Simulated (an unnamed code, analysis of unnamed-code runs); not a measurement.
# A hop of K in K2TiF6 (P-3m1), charge −1, part 2 of 4

How high is the barrier when K changes place in K2TiF6 (P-3m1)? The case: V_K hop (4.3 Å), charge −1, in a cell of 54 host atoms with 1 K taken out.

unnamed code; plane-wave PAW DFT, PBEsol; nudged elastic band between two relaxed defect structures at fixed charge in a uniform background.

So far: The starting structure; Relaxation of the start point, charge −1; Relaxation of the end point, charge −1.

### Step 4. Nudged elastic band, charge −1

5 movable images are laid between the ends on a pair-potential path, which keeps atoms from colliding in the first guess. Each image feels the true force across the path and a spring force along it. The highest image is set to climb to the top of the path.

This step: plane-wave PAW DFT, PBEsol; nudged elastic band between two relaxed defect structures at fixed charge in a uniform background.

qm1.neb/input.yaml reads:

```yaml
crystal:
  lattice:
    - [8.56710139, 4.94621829, 0.0]
    - [-8.56710139, 4.94621829, 0.0]
    - [0.0, 0.0, 9.27079575]
  atoms:
    - { symbol: K, position: [-0.00363263, 0.66666783, 0.35614142] }
    - { symbol: K, position: [0.33672584, 0.33649264, 0.35579507] }
    - { symbol: K, position: [0.66712101, -0.00314285, 0.35585773] }
    - { symbol: K, position: [0.00015961, 0.33370281, 0.15256413] }
    - { symbol: K, position: [0.33331405, -0.00036942, 0.1526739] }
    - { symbol: K, position: [0.66631262, 0.66652371, 0.14772489] }
    - { symbol: Ti, position: [0.00501351, 0.00510293, 0.00411383] }
    - { symbol: Ti, position: [0.32805277, 0.66649077, 0.00236497] }
    - { symbol: Ti, position: [0.66655534, 0.32810942, 0.003467] }
    - { symbol: F, position: [0.16430414, 0.00953808, 0.38687569] }
    - { symbol: F, position: [0.48267577, 0.66675805, 0.38088676] }
    - { symbol: F, position: [0.82176883, 0.32443508, 0.38643377] }
    - { symbol: F, position: [0.00972861, 0.16440485, 0.38694573] }
    - { symbol: F, position: [0.32398085, 0.82132644, 0.38518318] }
    - { symbol: F, position: [0.66621582, 0.48218905, 0.38191655] }
    - { symbol: F, position: [0.16946131, 0.51201348, 0.38507329] }
    - { symbol: F, position: [0.51235799, 0.16886809, 0.38631589] }
    - { symbol: F, position: [0.85088883, 0.85103688, 0.38248063] }
    - { symbol: F, position: [0.16214238, 0.16231236, 0.11573973] }
    - { symbol: F, position: [0.48538656, 0.8239182, 0.11558639] }
    - { symbol: F, position: [0.82357517, 0.48579456, 0.11676621] }
    - { symbol: F, position: [0.17089715, 0.66635126, 0.1142103] }
    - { symbol: F, position: [0.50905673, 0.32741405, 0.1170178] }
    - { symbol: F, position: [0.84787268, 0.00524348, 0.11759406] }
    - { symbol: F, position: [0.00512598, 0.84799474, 0.11768132] }
    - { symbol: F, position: [0.32842567, 0.50937498, 0.11572695] }
    - { symbol: F, position: [0.66735992, 0.17140365, 0.11523151] }
    - { symbol: K, position: [-0.0215489, 0.6666226, 0.83480517] }
    - { symbol: K, position: [0.35403314, 0.35405115, 0.83445596] }
    - { symbol: K, position: [0.66661092, -0.0211833, 0.83461035] }
    - { symbol: K, position: [6.967e-05, 0.33359032, 0.65133805] }
    - { symbol: K, position: [0.33338986, -0.0002973, 0.65126486] }
    - { symbol: Ti, position: [0.00300349, 0.00299636, 0.50002309] }
    - { symbol: Ti, position: [0.33052613, 0.6666473, 0.4984304] }
    - { symbol: Ti, position: [0.66667311, 0.33040225, 0.49953837] }
    - { symbol: F, position: [0.15955168, 0.00250901, 0.89007344] }
    - { symbol: F, position: [0.48625768, 0.66663967, 0.89362988] }
    - { symbol: F, position: [0.82394734, 0.33130993, 0.88936939] }
    - { symbol: F, position: [0.00241939, 0.15956033, 0.88994957] }
    - { symbol: F, position: [0.33008658, 0.82335494, 0.88831147] }
    - { symbol: F, position: [0.66577664, 0.48607461, 0.89501] }
    - { symbol: F, position: [0.17340248, 0.50920787, 0.8884757] }
    - { symbol: F, position: [0.50976907, 0.17306809, 0.88950985] }
    - { symbol: F, position: [0.84650024, 0.84654252, 0.89589044] }
    - { symbol: F, position: [0.16070866, 0.16055024, 0.6145398] }
    - { symbol: F, position: [0.48309158, 0.82841891, 0.60797348] }
    - { symbol: F, position: [0.82810144, 0.48327272, 0.60909664] }
    - { symbol: F, position: [0.17260384, 0.66656935, 0.61256367] }
    - { symbol: F, position: [0.50464894, 0.32075372, 0.6089473] }
    - { symbol: F, position: [0.85046439, 0.01220916, 0.60955692] }
    - { symbol: F, position: [0.01201189, 0.85026843, 0.60946048] }
    - { symbol: F, position: [0.32134689, 0.50491481, 0.60795372] }
    - { symbol: F, position: [0.66711878, 0.17291278, 0.6139285] }
total_charge: -1
basis:
  ecutwfc: 420
  xc_grid: 2
hamiltonian:
  xc: pbesol
kpoints:
  mp_grid: { grid: [1, 1, 1], shift: [0.25, 0.25, 0.25] }
scf:
  occupations: { method: fixed }
  max_iter: 120
output:
  forces: true
neb:
  images: 5
  f_tol: 0.04
  climbing: true
  initial_path: idpp
  max_iterations: 45
  order_check: false
  final_atoms:
    - { symbol: K, position: [0.00055327, 0.66722923, 0.35117606] }
    - { symbol: K, position: [0.66355245, 0.66355096, 0.64663768] }
[... 8 atom lines left out ...]
    - { symbol: F, position: [0.49545448, 0.67920737, 0.39347358] }
[... 3 atom lines left out ...]
    - { symbol: F, position: [0.6793774, 0.49558295, 0.39341342] }
    - { symbol: F, position: [0.17217592, 0.51769411, 0.39334637] }
    - { symbol: F, position: [0.51752069, 0.17227549, 0.39347991] }
[... 11 atom lines left out ...]
    - { symbol: K, position: [0.33385387, 0.3338603, 0.85447872] }
[... 4 atom lines left out ...]
    - { symbol: Ti, position: [0.33380756, 0.6701731, 0.50298835] }
    - { symbol: Ti, position: [0.67016635, 0.33388463, 0.50300304] }
[... 10 atom lines left out ...]
    - { symbol: F, position: [0.48862591, 0.83140911, 0.61610425] }
    - { symbol: F, position: [0.83147772, 0.48856175, 0.61617746] }
[... 1 atom line left out ...]
    - { symbol: F, position: [0.51823043, 0.33405525, 0.6206006] }
[... 2 atom lines left out ...]
    - { symbol: F, position: [0.33361807, 0.51806169, 0.6205876] }
    - { symbol: F, position: [0.67655867, 0.17903059, 0.61609962] }
```

Started as:

```
dft run input.yaml --threads 4 --pin off --max-ram 14131MiB --backend cpu --events-out ev --progress --plain --runs-dir out
```

Numbers of over 12 decimals in the logs are rounded to 6 here.

Output:

```text
[...]
Warning: neb: disabling space-group detection — the band's intermediate images generally break the endpoint symmetry, so the full k-mesh is solved, and no spatial operation symmetrises the density, except that a semilocal band can use its path's symmetry [...]
[...]
parallel-image band execution: 4 concurrent image workers
NEB image 0
Crystal: 53 atoms, lattice volume = 785.695 Å³
Basis set: ecut = 420 eV, 15427 PW (Γ), exchange–correlation on 144×144×128 points (8 copies of the dense FFT grid, shifted against one another)
Bands: 265, of which v1, the nominal top of the filled ones, is band 212 counted from 1 (211 counted from 0)
Symmetry: 1 space group operations
k-points: 1
[...]
SCF iter   1: F=—  HF=-60403.991050 eV  |F-HF|=—  |Δ(HF+E_count)|=         —  Δρ=1.76e-2  dr2=1.47e0  ethr=1.77e-3  ⟨swp⟩=4.0  Hψ=884  notcnv=0  defer=35
[...]
SCF iter  10: F=-60403.556867 eV  HF=-60403.556867 eV  |F-HF|=2.24e-8  |Δ(HF+E_count)|=   1.67e-7  Δρ=1.88e-6  dr2=3.98e-8  ethr=2.36e-11  ⟨swp⟩=2.0  Hψ=903  notcnv=0
SCF 1 converged in 10 iterations: F = -60403.556867 eV  dr2 = 3.98e-8
[...]
NSCF: frozen V_eff on 1 k-points
NEB image 6
SCF iter   1: F=—  HF=-60403.991185 eV  |F-HF|=—  |Δ(HF+E_count)|=         —  Δρ=1.76e-2  dr2=1.47e0  ethr=1.77e-3  ⟨swp⟩=4.0  Hψ=884  notcnv=0  defer=35
[...]
SCF iter  10: F=-60403.557027 eV  HF=-60403.557027 eV  |F-HF|=2.29e-8  |Δ(HF+E_count)|=   1.60e-7  Δρ=1.89e-6  dr2=3.89e-8  ethr=2.36e-11  ⟨swp⟩=2.0  Hψ=874  notcnv=0
SCF 2 converged in 10 iterations: F = -60403.557027 eV  dr2 = 3.89e-8
[...]
NEB end point (image 0): max|allowed force component| = 8.038e-3 eV/Å (the criterion of neb.relax_end_points is 1.000e-2)
NEB end point (image 6): max|allowed force component| = 6.670e-3 eV/Å (the criterion of neb.relax_end_points is 1.000e-2)
NEB image 1
SCF iter   1: F=—  HF=-60403.493377 eV  |F-HF|=—  |Δ(HF+E_count)|=         —  Δρ=1.76e-2  dr2=1.48e0  ethr=1.77e-3  ⟨swp⟩=4.0  Hψ=869  notcnv=0  defer=47
[...]
SCF iter  10: F=-60403.059808 eV  HF=-60403.059808 eV  |F-HF|=2.55e-8  |Δ(HF+E_count)|=   3.42e-8  Δρ=3.01e-6  dr2=6.78e-8  ethr=2.36e-11  ⟨swp⟩=4.0  Hψ=764  notcnv=0
SCF 3 converged in 10 iterations: F = -60403.059808 eV  dr2 = 6.78e-8
NEB image 2
SCF iter   1: F=—  HF=-60402.501714 eV  |F-HF|=—  |Δ(HF+E_count)|=         —  Δρ=1.76e-2  dr2=1.49e0  ethr=1.77e-3  ⟨swp⟩=4.0  Hψ=869  notcnv=0  defer=47
[...]
SCF iter  11: F=-60402.067383 eV  HF=-60402.067383 eV  |F-HF|=4.24e-8  |Δ(HF+E_count)|=   2.14e-8  Δρ=3.09e-6  dr2=6.07e-8  ethr=2.36e-11  ⟨swp⟩=4.0  Hψ=737  notcnv=0
SCF 4 converged in 11 iterations: F = -60402.067383 eV  dr2 = 6.07e-8
NEB image 3
SCF iter   1: F=—  HF=-60401.872411 eV  |F-HF|=—  |Δ(HF+E_count)|=         —  Δρ=1.76e-2  dr2=1.50e0  ethr=1.77e-3  ⟨swp⟩=4.0  Hψ=869  notcnv=0  defer=47
[...]
SCF iter  11: F=-60401.434307 eV  HF=-60401.434307 eV  |F-HF|=6.52e-8  |Δ(HF+E_count)|=   5.16e-8  Δρ=3.62e-6  dr2=9.35e-8  ethr=2.36e-11  ⟨swp⟩=4.0  Hψ=774  notcnv=0
SCF 5 converged in 11 iterations: F = -60401.434307 eV  dr2 = 9.35e-8
NEB image 4
SCF iter   1: F=—  HF=-60402.545772 eV  |F-HF|=—  |Δ(HF+E_count)|=         —  Δρ=1.76e-2  dr2=1.48e0  ethr=1.77e-3  ⟨swp⟩=4.0  Hψ=869  notcnv=0  defer=47
[...]
SCF iter  11: F=-60402.112025 eV  HF=-60402.112025 eV  |F-HF|=3.90e-8  |Δ(HF+E_count)|=   1.49e-8  Δρ=3.00e-6  dr2=5.78e-8  ethr=2.36e-11  ⟨swp⟩=4.0  Hψ=781  notcnv=0
SCF 6 converged in 11 iterations: F = -60402.112025 eV  dr2 = 5.78e-8
NEB image 5
SCF iter   1: F=—  HF=-60403.523301 eV  |F-HF|=—  |Δ(HF+E_count)|=         —  Δρ=1.76e-2  dr2=1.48e0  ethr=1.77e-3  ⟨swp⟩=4.0  Hψ=856  notcnv=0  defer=47
[...]
SCF iter  10: F=-60403.089915 eV  HF=-60403.089915 eV  |F-HF|=3.39e-8  |Δ(HF+E_count)|=   2.52e-8  Δρ=3.21e-6  dr2=7.32e-8  ethr=2.36e-11  ⟨swp⟩=4.0  Hψ=768  notcnv=0
SCF 7 converged in 10 iterations: F = -60403.089915 eV  dr2 = 7.32e-8
NEB iter   1: max|band force component| = 2.241e0 eV/Å  barrier→ = 2.1226 eV  barrier← = 2.1227 eV  Δτ_max = 0.1980 Å  (73 SCF iters)
NEB image 1
[...]
iter 1 solved again at ethr=3.33e-4 eV; its pass at ethr=3.10e-3 eV (dr2=1.41e0 eV) is discarded
[...]
SCF iter  11: F=-60403.295444 eV  HF=-60403.295445 eV  |F-HF|=1.31e-8  |Δ(HF+E_count)|=   4.01e-8  Δρ=1.99e-6  dr2=3.19e-8  ethr=2.36e-11  ⟨swp⟩=4.0  Hψ=755  notcnv=0
SCF 8 converged in 11 iterations: F = -60403.295444 eV  dr2 = 3.19e-8
NEB image 2
[...]
SCF iter  11: F=-60402.656382 eV  HF=-60402.656382 eV  |F-HF|=4.14e-8  |Δ(HF+E_count)|=   5.96e-8  Δρ=3.41e-6  dr2=9.11e-8  ethr=2.36e-11  ⟨swp⟩=4.0  Hψ=764  notcnv=0
SCF 9 converged in 11 iterations: F = -60402.656382 eV  dr2 = 9.11e-8
NEB image 3
[...]
SCF iter  11: F=-60402.149961 eV  HF=-60402.149961 eV  |F-HF|=1.31e-8  |Δ(HF+E_count)|=   6.82e-8  Δρ=2.61e-6  dr2=6.14e-8  ethr=2.36e-11  ⟨swp⟩=2.0  Hψ=902  notcnv=0
SCF 10 converged in 11 iterations: F = -60402.149961 eV  dr2 = 6.14e-8
NEB image 4
[...]
SCF iter  11: F=-60402.673596 eV  HF=-60402.673596 eV  |F-HF|=1.48e-8  |Δ(HF+E_count)|=   6.24e-8  Δρ=3.06e-6  dr2=7.37e-8  ethr=2.36e-11  ⟨swp⟩=2.0  Hψ=892  notcnv=0
SCF 11 converged in 11 iterations: F = -60402.673596 eV  dr2 = 7.37e-8
NEB image 5
[...]
SCF iter  11: F=-60403.306024 eV  HF=-60403.306024 eV  |F-HF|=9.46e-10  |Δ(HF+E_count)|=   3.96e-8  Δρ=1.54e-6  dr2=2.11e-8  ethr=2.36e-11  ⟨swp⟩=4.0  Hψ=716  notcnv=0
SCF 12 converged in 11 iterations: F = -60403.306024 eV  dr2 = 2.11e-8
NEB iter   2: max|band force component| = 1.025e0 eV/Å  barrier→ = 1.4069 eV  barrier← = 1.4071 eV  Δτ_max = 0.0955 Å  (55 SCF iters)
NEB image 1
[...]
SCF iter  10: F=-60403.335805 eV  HF=-60403.335805 eV  |F-HF|=7.03e-9  |Δ(HF+E_count)|=   6.20e-9  Δρ=1.67e-6  dr2=2.08e-8  ethr=2.36e-11  ⟨swp⟩=4.0  Hψ=757  notcnv=0
SCF 13 converged in 10 iterations: F = -60403.335805 eV  dr2 = 2.08e-8
NEB image 2
[...]
SCF iter  10: F=-60402.736143 eV  HF=-60402.736143 eV  |F-HF|=2.57e-9  |Δ(HF+E_count)|=   1.33e-8  Δρ=1.47e-6  dr2=1.83e-8  ethr=2.36e-11  ⟨swp⟩=4.0  Hψ=710  notcnv=0
SCF 14 converged in 10 iterations: F = -60402.736143 eV  dr2 = 1.83e-8
NEB image 3
[...]
NEB iter   3: max|band force component| = 2.693e-1 eV/Å  barrier→ = 1.3041 eV  barrier← = 1.3042 eV  CI = image 3  Δτ_max = 0.0613 Å  (49 SCF iters)
[...]
NEB iter   4: max|band force component| = 1.220e-1 eV/Å  barrier→ = 1.2787 eV  barrier← = 1.2789 eV  CI = image 3  Δτ_max = 0.0359 Å  (43 SCF iters)
[...]
NEB iter   5: max|band force component| = 6.907e-2 eV/Å  barrier→ = 1.2716 eV  barrier← = 1.2718 eV  CI = image 3  Δτ_max = 0.0135 Å  (44 SCF iters)
NEB image 1
[...]
SCF iter   7: F=-60403.348294 eV  HF=-60403.348294 eV  |F-HF|=9.46e-10  |Δ(HF+E_count)|=   3.15e-8  Δρ=2.66e-6  dr2=7.78e-8  ethr=2.36e-11  ⟨swp⟩=2.0  Hψ=884  notcnv=0
SCF 28 converged in 7 iterations: F = -60403.348294 eV  dr2 = 7.78e-8
NEB image 2
[...]
SCF iter   8: F=-60402.771137 eV  HF=-60402.771137 eV  |F-HF|=5.28e-9  |Δ(HF+E_count)|=   4.32e-8  Δρ=1.63e-6  dr2=2.46e-8  ethr=2.36e-11  ⟨swp⟩=3.0  Hψ=688  notcnv=0
SCF 29 converged in 8 iterations: F = -60402.771137 eV  dr2 = 2.46e-8
NEB image 3
[...]
SCF iter   7: F=-60402.286646 eV  HF=-60402.286646 eV  |F-HF|=1.98e-8  |Δ(HF+E_count)|=   1.36e-7  Δρ=2.54e-6  dr2=5.89e-8  ethr=2.36e-11  ⟨swp⟩=3.0  Hψ=927  notcnv=0
SCF 30 converged in 7 iterations: F = -60402.286646 eV  dr2 = 5.89e-8
NEB image 4
[...]
SCF iter   8: F=-60402.767292 eV  HF=-60402.767292 eV  |F-HF|=2.02e-9  |Δ(HF+E_count)|=   5.01e-8  Δρ=1.57e-6  dr2=2.31e-8  ethr=2.36e-11  ⟨swp⟩=3.0  Hψ=688  notcnv=0
SCF 31 converged in 8 iterations: F = -60402.767292 eV  dr2 = 2.31e-8
NEB image 5
[...]
SCF iter   7: F=-60403.343496 eV  HF=-60403.343496 eV  |F-HF|=5.25e-9  |Δ(HF+E_count)|=   6.83e-8  Δρ=2.72e-6  dr2=8.44e-8  ethr=2.36e-11  ⟨swp⟩=2.0  Hψ=891  notcnv=0
SCF 32 converged in 7 iterations: F = -60403.343496 eV  dr2 = 8.44e-8
NEB image 1
[...]
NEB image 2
[...]
NEB image 4
[...]
NEB image 5
[...]
NEB image 3
[...]
the band table was solved once a step of the walk had ended and its energy, with any forces and stress, was formed, with the checks that follow a solve (1099 applications of the Hamiltonian). They found nothing against the state; [...]
NEB iter   6: max|band force component| = 2.840e-2 eV/Å  barrier→ = 1.2702 eV  barrier← = 1.2704 eV  CI = image 3  Δτ_max = 0.0000 Å  (37 SCF iters)
SCF converged after 7 iterations
Free energy (F): -60402.286646 eV
[...]
Internal energy: -60402.286646 eV  (E = F + TS)
E sigma→0 (E₀):  -60402.286646 eV
Fermi energy:    1.477708 eV
[...]
--- Forces (eV/Å), atoms counted from 1 ---
  atom   1  K      0.00678735     0.00529758     0.00363119
  atom   2  K     -0.00168398     0.00361054    -0.00537487
  [... 8 atoms left out ...]
  atom  11  F      0.01055466    -0.00642788     0.00713887
  [... 3 atoms left out ...]
  atom  15  F     -0.00156510    -0.00054226     0.00363469
  [... 13 atoms left out ...]
  atom  29  K     -0.00150847     0.00843311    -0.00289431
  [... 4 atoms left out ...]
  atom  34  Ti     0.01700496    -0.00255860    -0.00150718
  atom  35  Ti    -0.02355189    -0.00729389     0.00325449
  [... 10 atoms left out ...]
  atom  46  F     -0.00324894     0.00778547    -0.00037402
  atom  47  F      0.00219873     0.00630839    -0.00229200
  [... 1 atom left out ...]
  atom  49  F     -0.00452249     0.00266478    -0.00409910
  [... 2 atoms left out ...]
  atom  52  F     -0.00162850    -0.00045846    -0.00187729
  [... 1 atom left out ...]
  max |Σ_I F_I| component: 2.63e-5 eV/Å
--- Band table (eV) ---
[...]
this run last wrote the band of iteration 6 to <dir>
--- NEB band (7 images, 6 band iterations, 301 SCF iterations) ---
  forward barrier  = 1.270221 eV
  backward barrier = 1.270381 eV
  climbing image's point = of an order that was not read
  energies are F+E_penalty+E_count in eV, relative to image 0
  image     s (Å)  Δ vs image 0  max|band force component| (eV/Å)
      0    0.0000      0.000000                                 —
      1    0.9039      0.208573                          1.277e-2
      2    1.8078      0.785729                          2.750e-2
  *   3    2.7116      1.270221                          2.355e-2
      4    3.6109      0.789575                          2.840e-2
      5    4.5102      0.213371                          1.638e-2
      6    5.4096     -0.000160                                 —
  climbing-image geometry (image 3):
  cell:  # Å, volume = 785.6954 Å³
    - [8.56710139, 4.94621829, 0.0]
    - [-8.56710139, 4.94621829, 0.0]
    - [0.0, 0.0, 9.27079575]
  atoms:
    - { symbol: K, position: [-0.009845, 0.673745, 0.344143] }
    - { symbol: K, position: [0.500588, 0.500618, 0.500628] }
    - { symbol: K, position: [0.673726, -0.009899, 0.344200] }
    - { symbol: K, position: [0.020844, 0.336622, 0.164762] }
    - { symbol: K, position: [0.336628, 0.020675, 0.164786] }
    - { symbol: K, position: [0.662418, 0.662190, 0.122528] }
    - { symbol: Ti, position: [0.000392, 0.000408, 0.000809] }
    - { symbol: Ti, position: [0.328746, 0.671996, 0.001621] }
    - { symbol: Ti, position: [0.671849, 0.328538, 0.001090] }
    - { symbol: F, position: [0.150355, -0.004831, 0.384874] }
    - { symbol: F, position: [0.465304, 0.694131, 0.379280] }
    - { symbol: F, position: [0.837771, 0.305414, 0.384251] }
    - { symbol: F, position: [-0.005031, 0.150562, 0.385189] }
    - { symbol: F, position: [0.304964, 0.837808, 0.385432] }
    - { symbol: F, position: [0.693736, 0.465463, 0.378791] }
    - { symbol: F, position: [0.154379, 0.526906, 0.395827] }
    - { symbol: F, position: [0.526926, 0.154428, 0.395065] }
    - { symbol: F, position: [0.837621, 0.837743, 0.391021] }
    - { symbol: F, position: [0.159237, 0.159085, 0.109069] }
    - { symbol: F, position: [0.492962, 0.832802, 0.105840] }
    - { symbol: F, position: [0.833019, 0.492514, 0.105211] }
    - { symbol: F, position: [0.179023, 0.675482, 0.119507] }
    - { symbol: F, position: [0.518733, 0.336660, 0.114750] }
    - { symbol: F, position: [0.844002, 0.000436, 0.114072] }
    - { symbol: F, position: [-4.167647326985824e-5, 0.843760, 0.114041] }
    - { symbol: F, position: [0.336685, 0.518680, 0.115170] }
    - { symbol: F, position: [0.674781, 0.178428, 0.118823] }
    - { symbol: K, position: [-0.020297, 0.663987, 0.837840] }
    - { symbol: K, position: [0.338902, 0.338953, 0.879740] }
    - { symbol: K, position: [0.663901, -0.020052, 0.837802] }
    - { symbol: K, position: [0.010455, 0.326762, 0.657785] }
    - { symbol: K, position: [0.326772, 0.010517, 0.657807] }
    - { symbol: Ti, position: [-4.9825809351623466e-5, 1.1034618517958886e-6, 0.500874] }
    - { symbol: Ti, position: [0.310776, 0.689538, 0.501839] }
    - { symbol: Ti, position: [0.689608, 0.310861, 0.501022] }
    - { symbol: F, position: [0.156619, 0.000259, 0.887562] }
    - { symbol: F, position: [0.481930, 0.664106, 0.887884] }
    - { symbol: F, position: [0.821585, 0.324626, 0.883535] }
    - { symbol: F, position: [0.000742, 0.156942, 0.887571] }
    - { symbol: F, position: [0.325281, 0.821974, 0.884179] }
    - { symbol: F, position: [0.664235, 0.481999, 0.887523] }
    - { symbol: F, position: [0.167844, 0.507965, 0.897317] }
    - { symbol: F, position: [0.507722, 0.167995, 0.896635] }
    - { symbol: F, position: [0.841468, 0.841709, 0.892635] }
    - { symbol: F, position: [0.162166, 0.162146, 0.610629] }
    - { symbol: F, position: [0.473283, 0.845711, 0.607981] }
    - { symbol: F, position: [0.845793, 0.473298, 0.607256] }
    - { symbol: F, position: [0.162618, 0.694470, 0.618995] }
    - { symbol: F, position: [0.534911, 0.307067, 0.622920] }
    - { symbol: F, position: [0.849443, 0.004990, 0.616604] }
    - { symbol: F, position: [0.005053, 0.849386, 0.616348] }
    - { symbol: F, position: [0.307316, 0.534780, 0.623460] }
    - { symbol: F, position: [0.694726, 0.162625, 0.617926] }
```

Wall time 7 min (4 threads of Arm Neoverse V2, shared host); peak memory 4.4 GiB; 19 min of CPU time.

The path, image by image:

| image | path (Å) | energy (eV) | K2: x, y, z (Å) |
| --- | --- | --- | --- |
| 0 | 0.000 | 0.0000 | 0.002, 3.330, 3.299 |
| 1 | 0.904 | 0.2086 | -0.001, 3.682, 3.718 |
| 2 | 1.808 | 0.7857 | -0.001, 4.236, 4.161 |
| 3 | 2.712 | 1.2702 | 0.000, 4.952, 4.641 |
| 4 | 3.611 | 0.7896 | 0.001, 5.663, 5.123 |
| 5 | 4.510 | 0.2134 | 0.002, 6.213, 5.569 |
| 6 | 5.410 | -0.0002 | 0.000, 6.564, 5.995 |

Read from the output:

```yaml
free_energy: -60402.2866 eV
barrier_forward: 1.270 eV
barrier_backward: 1.270 eV
end_less_start: -1.60e-4 eV
hop_length: 4.211 Å
```

Track of the atom that was set to move:

| image | x (Å) | y (Å) | z (Å) | nearest neighbour | distance (Å) |
| --- | --- | --- | --- | --- | --- |
| 0 | 0.002 | 3.33 | 3.299 | F | 2.816 |
| 1 | -0.001 | 3.682 | 3.718 | F | 2.668 |
| 2 | -0.001 | 4.236 | 4.161 | F | 2.468 |
| 3 | 0 | 4.952 | 4.641 | F | 2.39 |
| 4 | 0.001 | 5.663 | 5.123 | F | 2.468 |
| 5 | 0.002 | 6.213 | 5.569 | F | 2.661 |
| 6 | 0 | 6.564 | 5.995 | F | 2.821 |

The band met its tolerance of 0.04 eV/Å after 6 iterations, with image 3 on top (the start counts as 0). K2, which moves farthest between the ends, has 12 F at 2.82 to 2.96 Å nearest at the start and 4 F at 2.39 Å at the top.

(Continued in part 3 of 4.)

[Logs are printed without paths, hosts, clocks, repeated set-up lines and the standing remarks that a program may print on its own settings, such as how far it seeks lower states.]

[Hosts, paths, dates, database ids (printed as entryN), source tags and the programs' standing remarks are cut or masked in the printed files.]
